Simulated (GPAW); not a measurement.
# MoSe2: what the settings do to the optical spectrum, part 2 of 2

Aim: to see which settings the spectrum of MoSe2 depends on, and what each costs. The cell comes from an older database entry, whose edges can differ from later determinations, mostly by under a per cent.

GPAW 26.7.0; DFT, PBE, plane-wave PAW (GPAW data sets), scalar-relativistic, RPA, optical limit.

So far, electronic dielectric constant ε∞, mean over x, y and z (by symmetry where fewer were run): step 4 (dielectric function, RPA) 12.1.

The database entry behind the starting cell has ideal inner coordinates that were not refined, so it need not match the best structure at ambient conditions.

### Step 6. ALDA kernel (continued)

Level of this step: DFT, PBE, plane-wave PAW (GPAW data sets), scalar-relativistic, linear-response TDDFT with the ALDA kernel, optical limit (GPAW).

The runs together. Im ε against photon energy; read off at these points:

```
photon energy (eV)  base run  ALDA kernel
              0.00         0            0
              0.50     0.175        0.183
              1.00     0.549        0.577
              1.50      3.58         3.79
              2.00      7.16         7.53
              2.50      19.5         20.1
              2.78      23.7         24.6
              3.00      20.2         20.4
              3.50      14.7         14.7
              4.00      13.2         13.3
              4.50      13.3         13.6
              5.00      10.4         10.8
              5.50      7.80         8.11
              6.00      7.14         7.27
              6.50      5.17         5.06
              7.00      3.50         3.52
              7.50      3.07         3.04
              8.00      2.09         2.07
              8.50      2.52         2.53
              9.00      3.02         3.10
              9.50      3.96         4.13
             10.00      4.60         4.83
             10.50      3.67         3.78
             11.00      4.22         4.30
             11.50      2.89         2.97
             12.00      2.36         2.41
             12.50      1.89         1.96
             13.00      2.24         2.32
             13.50      1.51         1.57
             14.00      1.70         1.81
             14.50      1.52         1.58
             15.00      1.38         1.45
             15.50      1.16         1.21
             16.00      1.08         1.12
             16.50     0.813        0.888
             17.00     0.845         1.01
             17.50     0.987         1.05
```

ε∞ along x goes from 14.9 to 15.3 and the main peak goes from 2.79 to 2.78 eV, at about the same cost with the bands' step included (this step alone took 57 s, against 51 s). The two runs hold different numbers of directions, so their times don't compare closely.

### Step 7. Broadening, 0.02 eV

Only the lines' width or shape changes, not the transitions.

This step: DFT, PBE, plane-wave PAW (GPAW data sets), scalar-relativistic, RPA, optical limit (GPAW 26.7.0).

df.py reads:

```python
from gpaw.response.df import DielectricFunction

df = DielectricFunction('full.gpw', frequencies={'type': 'nonlinear', 'domega0': 0.03, 'omega2': 8},
                        ecut=50,
                        eta=0.02,
                        nbands=66,
                        txt='df.txt')
for direction in ['x']:
    df.get_dielectric_function(xc='RPA', direction=direction, filename=f'df_{direction}.csv')
```

Started as:

```
$ OMP_NUM_THREADS=1 python df.py
```

Numbers of over 12 decimals in the logs are rounded to 6 here.

What it wrote:

```text
Using integrator: PointIntegrator
NonLinearFrequencyDescriptor(from 0.000 to 84.484 eV, 525 points)
Nonperiodic BCs:  [False False False]
Using integrator: PointIntegrator
NonLinearFrequencyDescriptor(from 0.000 to 84.484 eV, 525 points)
Nonperiodic BCs:  [False False False]

Calculating chi0 body with:
    Ground state adapter containing:
    Number of spins: 1
    Number of kpoints: 864
    Number of irreducible kpoints: 100
    Number of completely occupied states: 26
    Number of partially occupied states: 26

    Linear response parametrization:
    q_c: [0.0, 0.0, 0.0]
[...]
Calculating chi0 optical extensions with:
    Ground state adapter containing:
    Number of spins: 1
    Number of kpoints: 864
    Number of irreducible kpoints: 100
    Number of completely occupied states: 26
    Number of partially occupied states: 26

    Linear response parametrization:
    Number of frequency points: 525
    Planewave cutoff: 50.0
    Number of bands: 66
    Number of planewaves: 81
    Broadening (eta): 0.02
Integrating chi0 head and wings.

Symmetries of q_c:
    Direct symmetries (Uq -> q): 12
    Indirect symmetries (TUq -> q): 0
In total 12 allowed symmetries.

100 groups of equivalent kpoints. 88.425926% reduction.

Integral kind: spectral function wings
```

Elapsed: 50 s, on 1 thread of Arm Neoverse V2, shared host; peak memory 0.42 GiB.

Numbers from this step:

```
electronic dielectric constant ε∞ along x : 14.91
```

The sum runs over mesh points 0.18 Å⁻¹ apart with no interpolation, so peaks are partly noise of the mesh and static values carry its error.

The Im ε has structure finer than the step of the table below, so its rows give means over 1 eV, whole bins alone (the curve runs from 0 to 17.9 eV). Peaks (eV: height): base run 2.8: 23.7; broadening, 0.02 eV 1.9: 13.5, 2.4: 25.2, 2.8: 29.4, 3.2: 21.3, 3.8: 19.5, 4.2: 18.5, 4.5: 16.3.

The runs together. Im ε against photon energy; means over each step:

```
photon energy (eV)  base run  broadening, 0.02 eV
                 1      1.07                0.785
                 2      9.17                 9.20
                 3      19.5                 20.7
                 4      14.5                 14.9
                 5      10.1                 10.3
                 6      6.94                 6.94
                 7      3.99                 3.89
                 8      2.32                 2.09
                 9      3.17                 3.16
                10      4.14                 4.24
                11      3.64                 3.69
                12      2.42                 2.40
                13      2.02                 2.03
                14      1.59                 1.57
                15      1.38                 1.37
                16      1.02                 1.00
                17     0.859                0.835
```

ε∞ along x stays at 14.9, at about the same cost with the bands' step included (this step alone took 50 s, against 51 s). The two runs hold different numbers of directions, so their times don't compare closely.

### Step 8. Cost and result

Times include the step that made the bands; memory is that of the last step alone.

Times are for 1 thread of Arm Neoverse V2, shared host. Results by setting:

```
no.                                    run  electronic dielectric constant ε∞ along x     time  memory (GiB)
  1               dielectric function, RPA                                      14.90  9.3 min          0.42
  2                       scissors of 2 eV                                      9.941  9.2 min          0.42
  3                            ALDA kernel                                      15.27  9.4 min           1.1
  4  broadening, 0.02 eV (k not converged)                                      14.91  9.3 min          0.42
```

### Step 9. Outcome

```yaml
electronic_dielectric_constant_eps_infinity_mean_over_x_y_and_z_by_symmetry_where_fewer_were_run_rpa: 12.1
main_peak_of_im_epsilon_first_axis: 2.79 eV
```

In words: ε∞ moves most in “scissors of 2 eV, E ∥ x” (-33 %) and “ALDA kernel, E ∥ x” (+2 %). It changes by under 1 % in “broadening, 0.02 eV, E ∥ x”. On the mesh the gap is 0.87 eV and the least direct gap 1.36 eV, so on this mesh the band edges lie at different points. Across the runs of step 8 the electronic dielectric constant ε∞ along x runs from 9.94 (scissors of 2 eV) to 15.3 (ALDA kernel). In the base spectrum excitons and phonon-assisted transitions are missing; PBE gaps are as a rule too small, which pulls the onset down and ε∞ up. The sum runs over mesh points, so small or evenly spaced maxima can still be ripples of the mesh. The curves end at 18 eV, about where the summed bands run out. In this version of GPAW the matrix elements of the optical limit are incomplete, which can lower ε − 1 by up to a tenth where first-row anions or d states rule, and shift it by more in d metals.

[Machine, clock and banner lines and Python warnings are left out of the logs.]

[Logs are printed without paths, hosts, clocks, repeated set-up lines and the standing remarks that a program may print on its own settings, such as how far it seeks lower states.]

[Hosts, paths, dates, database ids (printed as entryN), source tags and the programs' standing remarks are cut or masked in the printed files.]
